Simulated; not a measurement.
# Preparing As2Ir (P2_1/c) as a host crystal, part 2 of 3

Before any defect goes in: As2Ir (P2_1/c) at rest, and how it screens a charge.

Plane-wave PAW DFT, PBEsol; relaxation of the host's cell and atoms; PAW set soft_1 (the session's first sound run).

So far: The structure; Host cell relaxation.

## (3) Dielectric tensors of the host

The response to a uniform electric field gives the electronic dielectric tensor.

This step: plane-wave PAW DFPT, PBEsol; dielectric tensors, Born charges and zone-centre modes of the host; PAW set soft_1.

eps/input.yaml reads:

```yaml
crystal:
  lattice:
    - [6.0580639066, 0.0, -0.0196197013]
    - [0.0, 6.0765715555, 0.0]
    - [-2.407892039, 0.0, 5.6798891982]
  atoms:
    - { symbol: As, position: [0.1542871593, 0.8726812794, 0.8759233302] }
    - { symbol: As, position: [0.8457128407, 0.3726812794, 0.6240766698] }
    - { symbol: As, position: [0.8457128407, 0.1273187206, 0.1240766698] }
    - { symbol: As, position: [0.1542871593, 0.6273187206, 0.3759233302] }
    - { symbol: As, position: [0.3382445341, 0.370173615, 0.1858096136] }
    - { symbol: As, position: [0.6617554659, 0.870173615, 0.3141903864] }
    - { symbol: As, position: [0.6617554659, 0.629826385, 0.8141903864] }
    - { symbol: As, position: [0.3382445341, 0.129826385, 0.6858096136] }
    - { symbol: Ir, position: [0.2726890211, 0.5001281808, 0.7931909121] }
    - { symbol: Ir, position: [0.7273109789, 1.0001281808, 0.7068090879] }
    - { symbol: Ir, position: [0.7273109789, 0.4998718192, 0.2068090879] }
    - { symbol: Ir, position: [0.2726890211, -0.0001281808, 0.2931909121] }
basis:
  ecutwfc: 420
hamiltonian:
  xc: pbesol
  pseudopotentials: { kind: paw, paw: { folder: soft_1 }, xc_functional: pbe }
kpoints:
  mp_grid: { grid: [5, 4, 4] }
scf:
  occupations: { method: fixed }
  max_iter: 100
phonons:
  method: dfpt
  dielectric: true
  rigid_motions: translations
```

Run with:

```
$ dft run input.yaml --threads 8 --pin off --max-ram 15073MiB --backend cpu --events-out ev --progress --plain --runs-dir out
```

Numbers of over 12 decimals in the logs are rounded to 6 here.

Output:

```text
[...]
Crystal: 12 atoms, lattice volume = 208.802 Å³
Basis set: ecut = 420 eV, 4083 PW (Γ), exchange–correlation on 90×96×96 points (8 copies of the dense FFT grid, shifted against one another)
Bands: 113, of which v1, the nominal top of the filled ones, is band 94 counted from 1 (93 counted from 0)
Symmetry: 4 space group operations
k-points: 42 of 80 (irreducible under 1 space group operation, time reversal used)
[...]
SCF iter   1: F=—  HF=-85713.097829 eV  |F-HF|=—  |Δ(HF+E_count)|=         —  Δρ=4.42e-2  dr2=4.57e0  ethr=3.10e-3  ⟨swp⟩=4.8  Hψ=13496  notcnv=0  defer=686
[...]
SCF iter  13: F=-85711.942970 eV  HF=-85711.942970 eV  |F-HF|=5.82e-11  |Δ(HF+E_count)|=  1.46e-11  Δρ=1.03e-7  dr2=3.32e-11  ethr=1.00e-12  ⟨swp⟩=5.0  Hψ=20707  notcnv=0
SCF 1 converged in 13 iterations: F = -85711.942970 eV  dr2 = 3.32e-11
[...]
NSCF: frozen V_eff on 6 k-points
[...]
DFPT response loops at q = (0, 0, 0) (fractional): preconditioner auto → Resta (q_TF=auto, 2.681 Å⁻¹)  ε∞=7.7 (no band partly filled); β = 1.00, the filter's whole step (`scf.mixing.beta` (0.50) is not read by the response loops at its default; [...]
DFPT response loops at Γ: preconditioner auto → Resta (q_TF=auto, 2.681 Å⁻¹)  ε∞=7.7 (no band partly filled); β = 1.00, the filter's whole step (`scf.mixing.beta` (0.50) is not read by the response loops at its default; [...]
── the response to a field inside a basis, on 10×8×10 k-points: an SCF that follows is theirs, and a resumed run solves both again ──
Bands: 95, of which v1, the nominal top of the filled ones, is band 94 counted from 1 (93 counted from 0)
k-points: 200 of 800
[...]
Eigensolver: Dense (200 Hₖ)
SCF iter   1: F=—  HF=-85711.654444 eV  |F-HF|=—  |Δ(HF+E_count)|=         —  Δρ=4.89e-4  dr2=2.19e-4  ethr=1.00e-1
[...]
SCF iter   6: F=-85711.654516 eV  HF=-85711.654516 eV  |F-HF|=3.20e-10  |Δ(HF+E_count)|=   2.90e-8  Δρ=1.55e-6  dr2=5.22e-9  ethr=6.49e-11
SCF 1 converged in 6 iterations: F = -85711.654516 eV  dr2 = 5.22e-9
[...]
WARN: field response: inside a basis, on 10×8×10 points, no mesh in reach settles it: take ε∞, Z* and everything formed from them with what they may err, as stated (eps_inf_uncertainty, zstar_uncertainty_e), and compare with field_mesh: kpoints on a denser [...]
WARN: field response: ε∞ stands inside a basis, on 10×8×10 points; [...]
SCF converged after 13 iterations
Free energy (F): -85711.942970 eV
[...]
Internal energy: -85711.942970 eV  (E = F + TS)
E sigma→0 (E₀):  -85711.942970 eV
Fermi energy:    14.676405 eV
[...]
--- Band table (eV; the first three rows and the last of 42) ---
[...]
[... further k-points left out ...]
--- Phonons (Γ-DFPT): 9 representative perturbations + reference (Σ response iterations 54) ---
  k mesh reduced under 1 symmetry operation, with k and −k counted as one. Each operation leaves every solved perturbation unchanged. A smaller set is not considered because the run solves the response to a homogeneous field
  ASR residual: 2.169e-4 → 0.000e0 eV/Å²; symmetrization residual: 3.253e-5 eV/Å²
  ASR residual per site (eV/Å²): 3.40e-5 3.40e-5 3.40e-5 3.40e-5 3.95e-5 3.95e-5 3.95e-5 3.95e-5 2.17e-4 2.17e-4 2.17e-4 2.17e-4
  Γ frequencies (cm⁻¹): 0.00 0.00 0.00 101.19 102.27 117.60 117.82 121.83 129.97 157.43 167.03 171.97 179.63 180.87 185.94 189.33 191.75 199.22 203.16 217.87 223.57 225.04 232.80 236.52 237.67 238.19 245.50 252.46 259.24 262.93 263.40 281.08 281.64 294.32 [...]
  ε∞ (high-frequency dielectric tensor):
       19.362695     0.000000    -0.267869
        0.000000    22.357394    -0.000000
       -0.267869    -0.000000    19.193964
  ε⁰ (static dielectric tensor: ions relaxed, cell fixed):
       26.764465     0.000000    -0.137018
        0.000000    29.557735    -0.000000
       -0.137018    -0.000000    26.808066
  ε⁰ − ε∞ (ionic part):
        7.401770     0.000000     0.130851
        0.000000     7.200341    -0.000000
        0.130851    -0.000000     7.614102
  softest optical mode at Γ: 101.19 cm⁻¹; the repairs (sum rule, projections) moved no ω² at Γ by more than (2.15 cm⁻¹)²
  Born effective charges Z* (e; rows j = field, columns β = displacement):
    site 0:
         2.39560    0.29601    0.53159
         0.48732    2.45343   -0.47609
        -0.12795   -0.15021    2.96254
    site 1:
         2.39560   -0.29601    0.53159
        -0.48732    2.45343    0.47609
        -0.12795    0.15021    2.96254
    site 2:
         2.39560    0.29601    0.53159
         0.48732    2.45343   -0.47609
        -0.12795   -0.15021    2.96254
    site 3:
         2.39560   -0.29601    0.53159
        -0.48732    2.45343    0.47609
        -0.12795    0.15021    2.96254
    site 4:
         3.03835   -0.25818   -0.21959
        -0.10458    2.55853    0.05957
         0.10539   -0.04726    2.68887
    site 5:
         3.03835    0.25818   -0.21959
         0.10458    2.55853   -0.05957
         0.10539    0.04726    2.68887
    site 6:
         3.03835   -0.25818   -0.21959
        -0.10458    2.55853    0.05957
         0.10539   -0.04726    2.68887
    site 7:
         3.03835    0.25818   -0.21959
         0.10458    2.55853   -0.05957
         0.10539    0.04726    2.68887
    site 8:
        -5.43395   -0.41603   -0.31201
        -0.63635   -5.01196    0.41917
         0.02256    0.16361   -5.65141
    site 9:
        -5.43395    0.41603   -0.31201
         0.63635   -5.01196   -0.41917
         0.02256   -0.16361   -5.65141
    site 10:
        -5.43395   -0.41603   -0.31201
[...]
site 11:
[...]
Z* charge neutrality: 3.378e-2 e pre-enforcement
  solved inside a basis spanned on kpoints, on 10×8×10 k-points, which do not settle them: ε∞ is read to err by 7.6e-1, Z* by 2.2e-1 e (field_mesh: kpoints solves on kpoints); Z* is corrected for what the basis lacks
  optical modes at Γ without the LO–TO term, one row a degenerate level:
      ω (cm⁻¹)  modes    IR ((D/Å)²/amu)
[...]
optical modes at Γ + LO–TO along q̂ = [1.0000, 0.0000, 0.0000]:
      ω (cm⁻¹)  modes    IR ((D/Å)²/amu)
[...]
optical modes at Γ + LO–TO along q̂ = [0.0000, 1.0000, 0.0000]:
      ω (cm⁻¹)  modes    IR ((D/Å)²/amu)
[...]
optical modes at Γ + LO–TO along q̂ = [0.0000, 0.0000, 1.0000]:
      ω (cm⁻¹)  modes    IR ((D/Å)²/amu)
[...]
238.19      1             0.0000
        245.50      1             6.1667
        246.69      1            27.9114
        252.46      1             0.0000
        259.24      1             0.0000
        263.34      1             2.6489
        263.40      1             0.1014
        281.08      1             0.0000
        281.64      1             0.0000
        296.73      1             6.3445
        300.56      1            13.6414
        317.62      1             0.0000
```

It took 11 min on 8 threads of Arm Neoverse V2, shared host; peak memory 7.8 GiB; 79 min of CPU time.

Electronic dielectric tensor:

```
19.36  0.00 -0.27
 0.00 22.36  0.00
-0.27  0.00 19.19
```

Static dielectric tensor:

```
26.76  0.00 -0.14
 0.00 29.56  0.00
-0.14  0.00 26.81
```

The principal values of the electronic dielectric tensor are 19.00, 19.56 and 22.36. The principal values of the static dielectric tensor are 26.65, 26.93 and 29.56.

## (4) Primitive cell on a dense mesh

A dense mesh gives the host's converged energy, against which the supercell's sampling is tested.

This step: plane-wave PAW DFT, PBEsol; single point of the host's primitive cell on a dense mesh; PAW set soft_1.

dense/input.yaml, as its differences from eps/input.yaml of step 3:

```diff
@@ -20,2 +20,3 @@
   ecutwfc: 420
+  xc_grid: 2
 hamiltonian:
@@ -24,9 +25,5 @@
 kpoints:
-  mp_grid: { grid: [5, 4, 4] }
+  mp_grid: { grid: [5, 5, 5] }
 scf:
-  occupations: { method: fixed }
-  max_iter: 100
-phonons:
-  method: dfpt
-  dielectric: true
-  rigid_motions: translations
+  occupations: { method: fermi_dirac, width: 0.01 }
+  max_iter: 80
```

Output:

```text
[...]
Crystal: 12 atoms, lattice volume = 208.802 Å³
Basis set: ecut = 420 eV, 4083 PW (Γ), exchange–correlation on 90×90×90 points (8 copies of the dense FFT grid, shifted against one another)
Bands: 106, of which v1, the nominal top of the filled ones, is band 94 counted from 1 (93 counted from 0)
Symmetry: 4 space group operations
[...]
k-points: 39 of 125
[...]
SCF iter   1: F=—  HF=-85713.090823 eV  |F-HF|=—  |Δ(HF+E_count)|=         —  Δρ=4.43e-2  dr2=4.56e0  ethr=3.10e-3  ⟨swp⟩=6.0  Hψ=14326  notcnv=0
[...]
SCF iter   9: F=-85711.937353 eV  HF=-85711.937353 eV  |F-HF|=1.67e-8  |Δ(HF+E_count)|=   1.61e-7  Δρ=4.31e-6  dr2=3.87e-8  ethr=8.52e-11  ⟨swp⟩=3.1  Hψ=10163  notcnv=0
SCF 1 converged in 9 iterations: F = -85711.937353 eV  dr2 = 3.87e-8
[...]
SCF converged after 9 iterations
Free energy (F): -85711.937353 eV
[...]
Internal energy: -85711.937353 eV  (E = F + TS)
E sigma→0 (E₀):  -85711.937353 eV
Fermi energy:    15.184864 eV
[...]
```

Elapsed: 6.7 s, on 8 threads; peak memory 1.5 GiB.

## (5) Self-consistent run

This step: plane-wave PAW DFT, PBEsol; single point of the defect-free supercell, a test of its k-points; PAW set soft_1.

System of this step: As2Ir (P2_1/c). The structure is monoclinic, space group P2_1/c (No. 14). The conventional cell has a = 6.058 Å, b = 6.077 Å, c = 6.169 Å, α = 90.00°, β = 113.16°, γ = 90.00°. Nearest to As lie 1 As at 2.47 Å and 3 Ir at 2.49 to 2.51 Å. As has 3 Ir at 2.42 to 2.44 Å and 1 As at 2.47 Å nearest. Nearest to Ir lie 6 As at 2.42 to 2.51 Å. Farther neighbours are not listed.

pristine.sampling/input.yaml reads:

```yaml
crystal:
  lattice:
    - [-2.407892039, 6.0765715555, 5.6798891982]
    - [3.6501718676, 0.0, 5.6602694969]
    - [6.0580639066, 6.0765715555, -0.0196197013]
  atoms:
    - { symbol: As, position: [0.2971587251, 0.578764605, 0.5755225543] }
    - { symbol: As, position: [0.7971587251, 0.078764605, 0.0755225543] }
    - { symbol: As, position: [0.0755225543, 0.5485541155, 0.2971587251] }
    - { symbol: As, position: [0.5755225543, 0.0485541155, 0.7971587251] }
    - { symbol: As, position: [0.2028412749, 0.921235395, 0.9244774457] }
    - { symbol: As, position: [0.7028412749, 0.421235395, 0.4244774457] }
    - { symbol: As, position: [0.4244774457, 0.9514458845, 0.2028412749] }
    - { symbol: As, position: [0.9244774457, 0.4514458845, 0.7028412749] }
    - { symbol: As, position: [0.1088693472, 0.0769402664, 0.2613042678] }
    - { symbol: As, position: [0.6088693472, 0.5769402664, 0.7613042678] }
    - { symbol: As, position: [0.2613042678, 0.0528861186, 0.6088693472] }
    - { symbol: As, position: [0.7613042678, 0.5528861186, 0.1088693472] }
    - { symbol: As, position: [0.3911306528, 0.4230597336, 0.2386957322] }
    - { symbol: As, position: [0.8911306528, 0.9230597336, 0.7386957322] }
    - { symbol: As, position: [0.2386957322, 0.4471138814, 0.8911306528] }
    - { symbol: As, position: [0.7386957322, 0.9471138814, 0.3911306528] }
    - { symbol: Ir, position: [0.0103150359, 0.7828758762, 0.4898131449] }
    - { symbol: Ir, position: [0.5103150359, 0.2828758762, 0.9898131449] }
    - { symbol: Ir, position: [0.4898131449, 0.216995943, 0.5103150359] }
    - { symbol: Ir, position: [0.9898131449, 0.716995943, 0.0103150359] }
    - { symbol: Ir, position: [0.4896849641, 0.7171241238, 0.0101868551] }
    - { symbol: Ir, position: [0.9896849641, 0.2171241238, 0.5101868551] }
    - { symbol: Ir, position: [0.0101868551, 0.283004057, 0.9896849641] }
    - { symbol: Ir, position: [0.5101868551, 0.783004057, 0.4896849641] }
basis:
  ecutwfc: 420
  xc_grid: 2
hamiltonian:
  xc: pbesol
  pseudopotentials: { kind: paw, paw: { folder: soft_1 }, xc_functional: pbe }
kpoints:
  mp_grid: { grid: [1, 1, 1], shift: [0.25, 0.25, 0.25] }
scf:
  occupations: { method: fermi_dirac, width: 0.01 }
  max_iter: 80
```

Output:

```text
[...]
Crystal: 24 atoms, lattice volume = 417.605 Å³
Basis set: ecut = 420 eV, 8179 PW (Γ), exchange–correlation on 120×96×120 points (8 copies of the dense FFT grid, shifted against one another)
Bands: 212, of which v1, the nominal top of the filled ones, is band 188 counted from 1 (187 counted from 0)
Symmetry: 4 space group operations
k-points: 1
[...]
SCF iter   1: F=—  HF=-171426.172890 eV  |F-HF|=—  |Δ(HF+E_count)|=         —  Δρ=4.37e-2  dr2=7.98e0  ethr=3.10e-3  ⟨swp⟩=6.0  Hψ=738  notcnv=0
[...]
SCF iter   9: F=-171424.034247 eV  HF=-171424.034247 eV  |F-HF|=2.59e-8  |Δ(HF+E_count)|=   4.16e-7  Δρ=4.60e-6  dr2=8.74e-8  ethr=1.03e-10  ⟨swp⟩=3.0  Hψ=499  notcnv=0
SCF 1 converged in 9 iterations: F = -171424.034247 eV  dr2 = 8.74e-8
[...]
SCF converged after 9 iterations
Free energy (F): -171424.034247 eV
[...]
Internal energy: -171424.034247 eV  (E = F + TS)
E sigma→0 (E₀):  -171424.034247 eV
Fermi energy:    15.159014 eV
[...]
```

It took 1.6 s on 8 threads; peak memory 0.79 GiB.

Numbers from this step:

- energy over dense mesh: -0.006648 eV/atom

[end of part 2 of 3]

[Logs are printed without paths, hosts, clocks, repeated set-up lines and the standing remarks that a program may print on its own settings, such as how far it seeks lower states.]

[Hosts, paths, dates, database ids (printed as entryN), source tags and the programs' standing remarks are cut or masked in the printed files.]

[Runs of the host that timed out are not shown.]

[For some hosts the program warned that the k-mesh of the response run may be too coarse for force constants and the static dielectric constant; such warnings are not always shown.]
